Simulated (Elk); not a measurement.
# Collinear magnetic orders of NiI2 with Elk, part 2 of 2

A self-consistent run ends on one state, which hangs on the start. Several orders of NiI2 are started in Elk and their energies compared.

Elk 11.2.3 (patched build); PBE with U = 6.00 eV on Ni d; all-electron APW+lo, Dirac cores, scalar-relativistic bands.

So far. Step 2 (Run 1 (ferro +)): After 31 cycles the largest moment stands at 1.51 μB.

## (3) Run 2 (antiferro q=(0,0,1/2) +-)

Reversing part of the moments tests the sign of the couplings between them.

The cell is doubled to 6 atoms to hold this order. Its mesh is chosen so that both cells sample the same points.

The input, elk.in:

```
tasks
  0

xctype
  20

rgkmax
  7.0

nempty
  8

swidth
  0.001837

reducebf
  0.6

epsengy
  1e-05

maxscl
  100

lmaxi
  3

lmaxo
  10

lmaxapw
  10

spinpol
  .true.

sppath
  './'

avec
  3.71142210877 2.14279068833 12.47754601664
  -3.71142210877 2.14279068833 12.47754601664
  0.00000000000 -8.57116275332 24.95509203328

atoms
  2
  'Ni.in'
  2
  0.0000000000 0.0000000000 0.0000000000   0.000000 0.000000 -0.200000
  0.0000000000 0.0000000000 0.5000000000   0.000000 0.000000 0.200000
  'I.in'
  4
  0.2604615500 0.2604615500 0.1302307750   0.000000 0.000000 0.000000
  0.2604615500 0.2604615500 0.6302307750   0.000000 0.000000 0.000000
  0.7395384500 0.7395384500 0.3697692250   0.000000 0.000000 0.000000
  0.7395384500 0.7395384500 0.8697692250   0.000000 0.000000 0.000000

ngridk
  8 8 4

dft+u
  1 1
  1 2 0.220496 0.000000
```

The run is started by

```sh
$ OMP_NUM_THREADS=16 elk
```

Numbers of over 12 decimals in the logs are rounded to 6 here.

The log of the run:

```text
Warning(init1): few empty states an atom for a second variation :    8.000000000
 they are its basis, with spin, DFT+U, afieldc (12 by default), in Hartree-Fock and RDMFT; 30 and more for pressures
Warning(gndstate): core states of species 1 leak from the muffin-tin :   0.2720970431E-03
Warning(gndstate): core states of species 2 leak from the muffin-tin :   0.2011911909E-03

--- INFO.OUT ---
┌─────────────────────────┐
│ Elk code version 11.2.3 │
└─────────────────────────┘

All units are atomic (Hartree, Bohr, etc.)

┌─────────────────────────────────────────────────┐
│ Ground-state run starting from atomic densities │
└─────────────────────────────────────────────────┘

Lattice vectors :
   3.711422109       2.142790688       12.47754602
  -3.711422109       2.142790688       12.47754602
   0.000000000      -8.571162753       24.95509203

Species : 1 (Ni)
 parameters loaded from : Ni.in
 name : nickel
 nuclear charge    :   -28.00000000
 electronic charge :    28.00000000
 atomic mass :    106991.5231
 muffin-tin radius :    2.400000000
 number of radial points in muffin-tin :    993
 inner part over the whole radius :   0.9944305101E-02
 number on inner part of muffin-tin    :    701
 approximate nuclear radius :   0.7325707712E-04
 number of mesh points to nuclear radius :    335
 atomic positions (lattice), magnetic fields (Cartesian) :
  1 :   0.00000000  0.00000000  0.00000000    0.00000000  0.00000000 -0.20000000
  2 :   0.00000000  0.00000000  0.50000000    0.00000000  0.00000000  0.20000000

Species : 2 (I)
 parameters loaded from : I.in
 name : iodine
 nuclear charge    :   -53.00000000
 electronic charge :    53.00000000
 atomic mass :    231332.6972
 muffin-tin radius :    2.600000000
 number of radial points in muffin-tin :   1193
 inner part over the whole radius :   0.9964907323E-02
 number on inner part of muffin-tin    :    851
 approximate nuclear radius :   0.9002358621E-04
 number of mesh points to nuclear radius :    431
 atomic positions (lattice), magnetic fields (Cartesian) :
  1 :   0.26046155  0.26046155  0.13023077    0.00000000  0.00000000  0.00000000
  2 :   0.26046155  0.26046155 -0.36976922    0.00000000  0.00000000  0.00000000
  3 :  -0.26046155 -0.26046155  0.36976922    0.00000000  0.00000000  0.00000000
  4 :  -0.26046155 -0.26046155 -0.13023078    0.00000000  0.00000000  0.00000000

Total number of atoms per unit cell :    6
Total muffin-tin volume :    410.3003781
 ratio of muffin-tin to unit cell volume :   0.3445651818

Spin treatment :
 spin-polarised
 global magnetic field (Cartesian) :    0.000000000       0.000000000       0.000000000
 collinear magnetisation in z-direction

Number of Bravais lattice symmetries :    4
Number of crystal symmetries         :    8
Crystal has inversion symmetry
Real symmetric eigensolver will be used

k-point grid :      8     8     4
k-point offset :    0.000000000       0.000000000       0.000000000
k-point set is reduced with full crystal symmetry group
Total number of k-points :       78

Muffin-tin radius times maximum |G+k| :    7.000000000
 using average radius
Maximum |G+k| for APW functions       :    2.763157895
Maximum (1/2)|G+k|²                   :    3.817520776
Maximum |G| for potential and density :    12.00000000
Constant for pseudocharge density :    8
 order of it for each species :   15  15
 order of it for pair densities of each species (exact exchange by exxq0 0: 19) :    8  10
Radial integration step length :    1

G-vector grid sizes :     54    54   105
Number of G-vectors :    34733

Maximum angular momentum used for
 APW functions            :   10
 outer part of muffin-tin :   10
 inner part of muffin-tin :    3

Number of empty states         :     48
Total number of valence states :    198
Total number of core states    :    168

Third-order local-orbitals added for an l without core states : T
Total number of local-orbitals :    104

Exchange-correlation functional :     20     0     0
 Perdew-Burke-Ernzerhof, Phys. Rev. Lett. 77, 3865 (1996)
 gradient requirement :    1
 generalised gradient approximation (GGA)

DFT+U calculation
 fully localised limit (FLL)
 see Phys. Rev. B 52, R5467 (1995)
 species : 1 (Ni), l = 2, U =   0.22049600, J =   0.00000000

Smearing type :    3
 Fermi-Dirac
Smearing width :   0.1837000000E-02
Effective electronic temperature (K) :    580.0787206

Mixing type :    3
 Broyden mixing, J. Phys. A: Math. Gen. 17, L317 (1984)

Kohn-Sham potential initialised from atomic data

┌──────────────────────────────┐
│ Self-consistent loop started │
└──────────────────────────────┘

┌─────────────────┐
│ Loop number : 1 │
└─────────────────┘

Energies :
 Fermi                       :     0.17131225607915E-01
 sum of occupied eigenvalues :     -19141.625537785
 electron kinetic            :      33281.929408847
 core electron kinetic       :      32197.083939725
 Coulomb                     :     -63945.949554313
 Coulomb potential           :     -51252.206915750
 nuclear-nuclear             :     -2813.2459006915
 electron-nuclear            :     -71066.938967399
 Hartree                     :      9934.2353137781
 Madelung                    :     -38319.846096438
 xc potential                :     -1171.2586885211
 xc effective B-field        :    -0.31334973803166E-01
 external B-field            :      0.000000
 exchange                    :     -841.03197594464
 correlation                 :     -14.177404543112
 DFT+U                       :      1.809450
 electron entropic           :    -0.15304140363356E-02
 total energy                :     -31517.421606180
 (external B-field energy excluded from total)

Density of states at Fermi energy :    135.9603396
 (states/Hartree/unit cell)

Estimated indirect band gap :   0.1489437583E-04
 from k-point 54 to k-point 54
Estimated direct band gap   :   0.1489437583E-04
 at k-point 54

Charges :
 core                        :    168.0000000
 valence                     :    100.0000000
 interstitial                :    9.836295947
 muffin-tins (core leakage)
  species : 1 (Ni)
   atom 1                    :    27.89156666     (  0.2608794761E-03)
   atom 2                    :    27.89156666     (  0.2608794761E-03)
  species : 2 (I)
   atom 1                    :    50.59514268     (  0.2032925198E-03)
   atom 2                    :    50.59514268     (  0.2032925198E-03)
   atom 3                    :    50.59514268     (  0.2032925198E-03)
   atom 4                    :    50.59514268     (  0.2032925198E-03)
 total in muffin-tins        :    258.1637041
 total calculated charge     :    267.9986649
 total charge                :    268.0000000
 error                       :   0.1335050819E-02

Moments :
 interstitial                :  -0.1846812400E-15
 muffin-tins
  species : 1 (Ni)
   atom 1                    :   0.6958306166
   atom 2                    :  -0.6958306166
  species : 2 (I)
   atom 1                    :   0.7316955163E-01
   atom 2                    :  -0.7316955163E-01
   atom 3                    :  -0.7316955163E-01
   atom 4                    :   0.7316955163E-01
 total in muffin-tins        :    0.000000000
 total moment                :  -0.1846812400E-15

[... earlier loops left out ...]

┌──────────────────┐
│ Loop number : 38 │
└──────────────────┘

Energies :
 Fermi                       :     0.167879
 sum of occupied eigenvalues :     -19107.039277889
 electron kinetic            :      33271.282718624
 core electron kinetic       :      32195.612013745
 Coulomb                     :     -63936.680820025
 Coulomb potential           :     -51264.239076957
 nuclear-nuclear             :     -2813.2459006915
 electron-nuclear            :     -71035.673489366
 Hartree                     :      9912.2385700325
 Madelung                    :     -38304.561281546
 xc potential                :     -1113.9197789494
 xc effective B-field        :    -0.163141
 external B-field            :      0.000000
 exchange                    :     -839.86845568196
 correlation                 :     -14.145542268228
 DFT+U                       :      1.661480
 electron entropic           :    -0.70386834836594E-09
 total energy                :     -31517.750619680
 (external B-field energy excluded from total)

Density of states at Fermi energy :   0.1098720666E-04
 (states/Hartree/unit cell)

Estimated indirect band gap :   0.6079983707E-01
 from k-point 78 to k-point 62
Estimated direct band gap   :   0.6310590035E-01
 at k-point 78

Charges :
 core                        :    168.0000000
 valence                     :    100.0000000
 interstitial                :    10.01030119
 muffin-tins (core leakage)
  species : 1 (Ni)
   atom 1                    :    26.98798999     (  0.2720970431E-03)
   atom 2                    :    26.98798999     (  0.2720970431E-03)
  species : 2 (I)
   atom 1                    :    51.00342971     (  0.2011911909E-03)
   atom 2                    :    51.00342971     (  0.2011911909E-03)
   atom 3                    :    51.00342971     (  0.2011911909E-03)
   atom 4                    :    51.00342971     (  0.2011911909E-03)
 total in muffin-tins        :    257.9896988
 total calculated charge     :    267.9986518
 total charge                :    268.0000000
 error                       :   0.1348235161E-02

Moments :
 interstitial                :  -0.8008270361E-16
 muffin-tins
  species : 1 (Ni)
   atom 1                    :   -1.517124004
   atom 2                    :    1.517124004
  species : 2 (I)
   atom 1                    :  -0.5657639991E-01
   atom 2                    :   0.5657639991E-01
   atom 3                    :   0.5657639991E-01
   atom 4                    :  -0.5657639991E-01
 total in muffin-tins        :    0.000000000
 total moment                :  -0.8008270361E-16

┌──────────────────────────────┐
│ Self-consistent loop stopped │
└──────────────────────────────┘

Warning : core states of species 1 leak from the muffin-tin :   0.2720970431E-03

Warning : core states of species 2 leak from the muffin-tin :   0.2011911909E-03

Wrote STATE.OUT
```

Run time: 34 min. Hardware: 16 threads of Arm Neoverse V2, shared host; peak memory 3.6 GiB; 6.5 h of CPU time.

Spin moment in the muffin-tin sphere by atom:

| atom | spin moment in the muffin-tin sphere (μB) |
| --- | --- |
| Ni1 | -1.52 |
| Ni2 | 1.52 |
| I3 | -0.06 |
| I4 | 0.06 |
| I5 | 0.06 |
| I6 | -0.06 |

Read from the output:

| Quantity | Value |
| --- | --- |
| density of states at the Fermi level | 4.04e-7 states/eV/cell |
| moment between the spheres | 0 μB |
| magnetization | 0 μB |
| final state | antiferromagnetic |

The seeded moments ended reversed as a whole, which leaves the pattern as it was.

It lies 9.09 meV a seeded atom over the first start, and its largest moment is 1.52 μB against 1.51 μB.

## (4) Start 3: no spin polarisation

A run without seeds gives the energy of the state without moments.

The input, elk.in:

```
tasks
  0

xctype
  20

rgkmax
  7.0

nempty
  8

swidth
  0.001837

epsengy
  1e-05

maxscl
  100

lmaxi
  3

lmaxo
  10

lmaxapw
  10

sppath
  './'

avec
  3.71142210877 2.14279068833 12.47754601664
  -3.71142210877 2.14279068833 12.47754601664
  0.00000000000 -4.28558137666 12.47754601664

atoms
  2
  'Ni.in'
  1
  0.0000000000 0.0000000000 0.0000000000   0.000000 0.000000 0.000000
  'I.in'
  2
  0.2604615500 0.2604615500 0.2604615500   0.000000 0.000000 0.000000
  0.7395384500 0.7395384500 0.7395384500   0.000000 0.000000 0.000000

ngridk
  8 8 8

dft+u
  1 1
  1 2 0.220496 0.000000
```

The run is started by

```sh
$ OMP_NUM_THREADS=16 elk
```

The log of the run:

```text
Warning(init1): few empty states an atom for a second variation :    8.000000000
 they are its basis, with spin, DFT+U, afieldc (12 by default), in Hartree-Fock and RDMFT; 30 and more for pressures
Warning(gndstate): failed to reach self-consistency after 100 loops
Warning(gndstate): core states of species 1 leak from the muffin-tin :   0.2961335768E-03
Warning(gndstate): core states of species 2 leak from the muffin-tin :   0.1987352540E-03

--- INFO.OUT ---
┌─────────────────────────┐
│ Elk code version 11.2.3 │
[...]
species : 2 (I)
   atom 1                    :    51.00524506     (  0.1987352540E-03)
   atom 2                    :    51.00524506     (  0.1987352540E-03)
 total in muffin-tins        :    128.9646459
 total calculated charge     :    133.9993098
 total charge                :    134.0000000
[...]
┌──────────────────────────────┐
│ Self-consistent loop stopped │
└──────────────────────────────┘

Warning : core states of species 1 leak from the muffin-tin :   0.2961335768E-03

Warning : core states of species 2 leak from the muffin-tin :   0.1987352540E-03

Wrote STATE.OUT

[key lines of the parts left out:]
total energy                :     -15758.603827105
```

Wall time 8.7 min (16 threads); peak memory 1.3 GiB.

The run stopped without converging, so none of its numbers is a property of the system.

The energy still jumps by eV from cycle to cycle: the cycles are not settling, and other mixing or another start is needed.

After 100 loops the RMS change of the potential stands at 9e-02 Ha, and it does not fall steadily.

## (5) The states side by side

These are free energies at a smearing of 0.05 eV, so its entropy term is in the differences. They are divided by the number of seeded atoms, so that cells of unlike size compare. Wavevectors q in the names are fractions of the reciprocal vectors of the first run's cell.

Orders:

| start | final state | typed order kept | energy over the lowest (meV a seeded atom) | largest sphere moment (μB) | net moment (μB a primitive cell) | DOS at the Fermi level (states/eV a primitive cell) | mesh matched | CPU time (s) |
| --- | --- | --- | --- | --- | --- | --- | --- | --- |
| ferro + | ferromagnetic | yes | 0 | 1.513 | 2 | 0 | yes | 8192 |
| antiferro q=(0,0,1/2) +- | antiferromagnetic | yes | 9.086 | 1.517 | 0 | 0 | yes | 23363 |

## (6) Outcome

```json
{"lowest state found": "ferromagnetic (typed ferro +)", "largest site moment": "1.51 μB", "next state": "antiferromagnetic, 9.09 meV a seeded atom higher"}
```

In words: The lowest state found is ferromagnetic, reached from the start ferro +, with moments up to 1.51 μB. The next state costs 9.1 meV a seeded atom. 1 start gave no converged result and is missing from the ranking; the run without spin is the one. Only 3 starts are shown; other collinear patterns, canted and longer-period orders are not.

[Logs and program files are shortened in this print: banners, set-up blocks, solver, clock and traceback lines can be left out without a mark of their own.]

[Logs are printed without paths, hosts, clocks, repeated set-up lines and the standing remarks that a program may print on its own settings, such as how far it seeks lower states.]

[Hosts, paths, dates, database ids (printed as entryN), source tags and the programs' standing remarks are cut or masked in the printed files.]

[Where a cell is said to come from a database of computed structures, the database is the Materials Project.]
